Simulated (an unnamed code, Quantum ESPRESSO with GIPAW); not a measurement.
# Core and valence shares of the zinc shielding in wurtzite ZnO from Lamb's formula

In zinc NMR, the field at the nucleus is changed by currents in all the electrons, but only the outer ones respond to chemical bonding. To see what the valence electrons contribute in wurtzite ZnO, where each Zn has four O neighbours starting at 1.98 Å, we must remove the share of the closed inner shells from the total shielding. That share can be worked out by hand.

## Current in a closed shell

We take the nucleus as origin and the vector potential A = ½ B × r. An electron of charge −e has the kinetic energy

(p + eA)²/2m = p²/2m + (e/2m) B·L + e²A²/2m

The term linear in B contains the angular momentum L. A closed spherical shell has L|Ψ⟩ = 0, so the field does not change its wave function to first order, and there is no paramagnetic term about its own nucleus. The velocity (p + eA)/m then leaves only the part eA/m, and the current density is

j = −(e²/m) n(r) A = −e n(r) ω × r, with ω = eB/2m

This is a rigid rotation of the charge cloud at the Larmor frequency.

## Field at the nucleus

The Biot–Savart law gives the induced field at the origin:

B_ind = (μ₀/4π) ∫ r × j / r³ d³r

B_ind = −(μ₀e/4π) ∫ n(r) [ω r² − r(r·ω)] / r³ d³r

For a spherical density, the angular average of r(r·ω) is ωr²/3. The bracket becomes (2/3)ωr², so that

B_ind = −(μ₀/4π)(2eω/3) ∫ n(r)/r d³r = −(μ₀/4π)(e²/3m) Σ⟨1/r⟩ B

The sum runs over the electrons. The shielding is defined by σ = −B_ind/B. With μ₀ = 1/(ε₀c²), α = e²/(4πε₀ħc) and a₀ = ħ/(αmc), we obtain Lamb's formula:

σ = (α²/3) Σ⟨a₀/r⟩

## Mean inverse radius of a Slater orbital

We approximate each radial function by r^(n*−1) exp(−ζr), with ζ = (Z − S)/(n*a₀), where S is the screening and n* the effective quantum number. Then

⟨1/r⟩ = ∫ r^(2n*−1) exp(−2ζr) dr / ∫ r^(2n*) exp(−2ζr) dr

Both integrals, from 0 to ∞, are gamma functions:

⟨1/r⟩ = 2ζ Γ(2n*)/Γ(2n*+1) = ζ/n* = (Z − S)/(n*²a₀)

For S = 0 and n* = n this is Z/(n²a₀), the exact hydrogen-like value required by the virial theorem, although the Slater function lacks the inner nodes. The mean inverse radius is tied to the potential energy, which crude orbitals give well. The same trust does not extend to ⟨r²⟩ or ⟨1/r³⟩.

## The numbers for zinc

The total shielding below is computed, not measured. The starting structure came from the Crystallography Open Database. Another plane-wave code, the unnamed code, then relaxed the positions of the atoms, while the cell kept its measured size and shape; "structure relaxed" in the source notes means no more than this. PBE finds the measured cell under compression, so a relaxation of the cell as well would be expected to enlarge it. The ground-state run beneath the shielding carried the warning "not converged". Its estimated energy error had become very small by the end, but that does not by itself bound the error of the shielding.

| quantity | symbol | value | unit | origin |
| --- | --- | --- | --- | --- |
| nuclear charge of Zn | Z | 30 | – | periodic table |
| total isotropic shielding at this site | σ_tot | 1442.5 | ppm | computed [1] |

[1] Computed: Quantum ESPRESSO with GIPAW, PBE, k mesh 12×12×7, GIPAW, scalar-relativistic, structure relaxed in this work, starting from the measured cell.

Constants: e = 1.6022×10⁻¹⁹ C; c = 2.9979×10⁸ m/s; ħ = 1.0546×10⁻³⁴ J s; ε_0 = 8.8542×10⁻¹² F/m.

The dataset of that calculation treats 18 electrons as core and leaves 3d¹⁰4s² to the valence. Slater's rules give the screening of the core groups.

Core shells of the Zn dataset and Slater screening in the neutral atom; Slater's rules: 0.35 for each other electron of the group (0.30 in 1s); for s and p, 0.85 for the shell below and 1.00 for deeper ones; for d and f, 1.00 for all groups before; n* = 1, 2, 3, 3.7, 4.0, 4.2 (Slater's rules, model):

| group | electrons | screening S | n* |
| --- | --- | --- | --- |
| 1s | 2 | 0.3000 | 1 |
| 2s2p | 8 | 4.150 | 2 |
| 3s3p | 8 | 11.25 | 3 |

For the prefactor, 4πε₀ħc = 3.518×10⁻³⁶ C², and the units cancel:

α²/3 = [(1.6022×10⁻¹⁹ C)² / (3.518×10⁻³⁶ C²)]² / 3 = 17.75×10⁻⁶ = 17.75 ppm

The sums of ⟨a₀/r⟩ over the three groups are

u₁ = 2 × (30 − 0.3000)/1² = 59.40

u₂ = 8 × (30 − 4.150)/2² = 51.70

u₃ = 8 × (30 − 11.25)/3² = 16.67

The core shielding follows:

σ_core = 17.75 ppm × (59.40 + 51.70 + 16.67) = 2268 ppm

The two 1s electrons alone supply nearly half of it:

f₁ₛ = 59.40 × 17.75 ppm / 2268 ppm × 100 % = 46.5 %

Their screening hardly matters. If they saw the bare nucleus, the core shielding would be

σ_core(bare 1s) = 2268 ppm + 17.75 ppm × 2 × 0.3000 = 2279 ppm

The valence part is what remains of the total:

σ_val = 1442.5 ppm − 2268 ppm = −825.5 ppm

In the measured cell, the valence electrons therefore reinforce the field at the nucleus and cancel rather more than a third of the core shielding. For a crystal whose cell is also relaxed in PBE, the total and the valence part would have to be computed anew. The program's own split of the valence part shows how.

For reference: the program's split of the valence part (computed: Quantum ESPRESSO with GIPAW, PBE, k mesh 12×12×7, GIPAW, scalar-relativistic, structure relaxed in this work, starting from the measured cell):

| term | ppm |
| --- | --- |
| smooth (bare) current | 32.68 |
| diamagnetic reconstruction | 214.4 |
| paramagnetic reconstruction, all terms | −1080 |
| macroscopic term (switched off in the run) | 0 |

The paramagnetic term comes from field-induced mixing of occupied with empty states, which is possible once the electrons no longer form closed spherical shells. It far outweighs the positive terms. The zero in the last row marks a contribution left out of the run, not one found to vanish.

| step | symbol | value | unit |
| --- | --- | --- | --- |
| prefactor α²/3, with α = e²/(4πε₀ħc) | α^2/3 | 17.75 | ppm |
| Σ⟨a₀/r⟩ of the 1s group | u_1 | 59.40 | – |
| Σ⟨a₀/r⟩ of the 2s2p group | u_2 | 51.70 | – |
| Σ⟨a₀/r⟩ of the 3s3p group | u_3 | 16.67 | – |
| core shielding | σ_core | 2268 | ppm |
| share of the 1s pair | f_1s | 46.5 | % |
| core shielding if the 1s pair saw the bare nucleus, to show how little screening matters there | σ_core^bare | 2279 | ppm |
| valence part, total less core | σ_val | −825.5 | ppm |

## Comparison with the fuller calculation

| quantity | by hand | reference | unit | hand value less reference |
| --- | --- | --- | --- | --- |
| core shielding | 2268 | 2276 (a) | ppm | −8.0 (−0.4 %) |
| valence part | −825.5 | −833.2 (b) | ppm | +7.7 |

(a) Full calculation: Quantum ESPRESSO with GIPAW, PBE, k mesh 12×12×7, GIPAW, scalar-relativistic, structure relaxed in this work, starting from the measured cell, core part, from the DFT core density of the free atom.

(b) Full calculation: Quantum ESPRESSO with GIPAW, PBE, k mesh 12×12×7, GIPAW, scalar-relativistic, structure relaxed in this work, starting from the measured cell, total less core part.

The reference for the core is the DFT core density of the free atom. For such a spherical density the shielding is again Lamb's formula, so the comparison tests Slater's values of ⟨1/r⟩, not the formula itself.

The estimate is low by 8 ppm, which is closer than the orbitals can guarantee. A change of 0.3 in the screening of the 2s2p group, well within the doubt of Slater's rules, moves the result by about 10 ppm in either direction. Relativity is a second cause, with a definite sign: it draws the 1s shell inward and raises its ⟨1/r⟩ by 2 to 3 %, or roughly 25 ppm. Our orbitals omit this. If the core density of the scalar-relativistic reference includes it in full, the Slater values must be somewhat too high otherwise, and the close agreement rests partly on cancellation. A fair trust in the hand estimate is about 1 %.

The valence comparison is not a second test. Its total comes from the same fuller calculation, so its miss is the core miss with the sign reversed, apart from rounding. An error of 1 % in the core would appear as nearly 3 % in the valence part. Any error in the total, whether from the fixed cell or from the ground state with its warning, enters the hand value and the reference alike, so this comparison cannot reveal it. The core reference comes from the free atom and does not depend on either.

The division also depends on what is called core. Counting 3d as core would move its positive diamagnetic share there and make the valence remainder more negative. In chemical shifts between zinc compounds the core term cancels, and all the chemical information lies in the valence part, which Lamb's formula cannot supply.

## The next calculation

The better step is a shielding calculation for the crystal with a hybrid functional, in the same cell and with the same atomic positions, so that only the functional changes. PBE makes the band gap of ZnO much too small and places the Zn 3d states too high, both of which favour mixing by the field. A hybrid widens the gap and lowers the 3d states. If this effect dominates, the paramagnetic term will shrink in size, the valence part will become less negative and the total shielding will rise, while the core part stays almost unchanged. The exact exchange also responds to the field, however, and can offset part of the change, so only the calculation can settle the size.

Measured cost of this study's runs, whether or not they are used above (ZnO, 4 atoms), on shared hosts:

| program | run | level | k-mesh | cutoff | hardware | runs | wall time |
| --- | --- | --- | --- | --- | --- | --- | --- |
| unnamed code | relaxation of atoms | PBE | 12×12×7 | 420 eV | 4 threads of AMD EPYC 9R45 (Zen 5) | 1 | 1.2 s |
| unnamed code | SCF and fields at the nuclei | PBE | 12×12×7 | 420 eV | 4 threads of AMD EPYC 9R45 (Zen 5) | 1 | 0.63 s |
| unnamed code | SCF and fields at the nuclei | PBE | 6×6×4 | 420 eV | 2 threads of Arm Neoverse V1 | 1 | 2 s |

Each time is that of one step. Some steps read the files of earlier runs, which need not all be listed here.

[This study's Quantum ESPRESSO runs used a patched development version (8.0dev).]
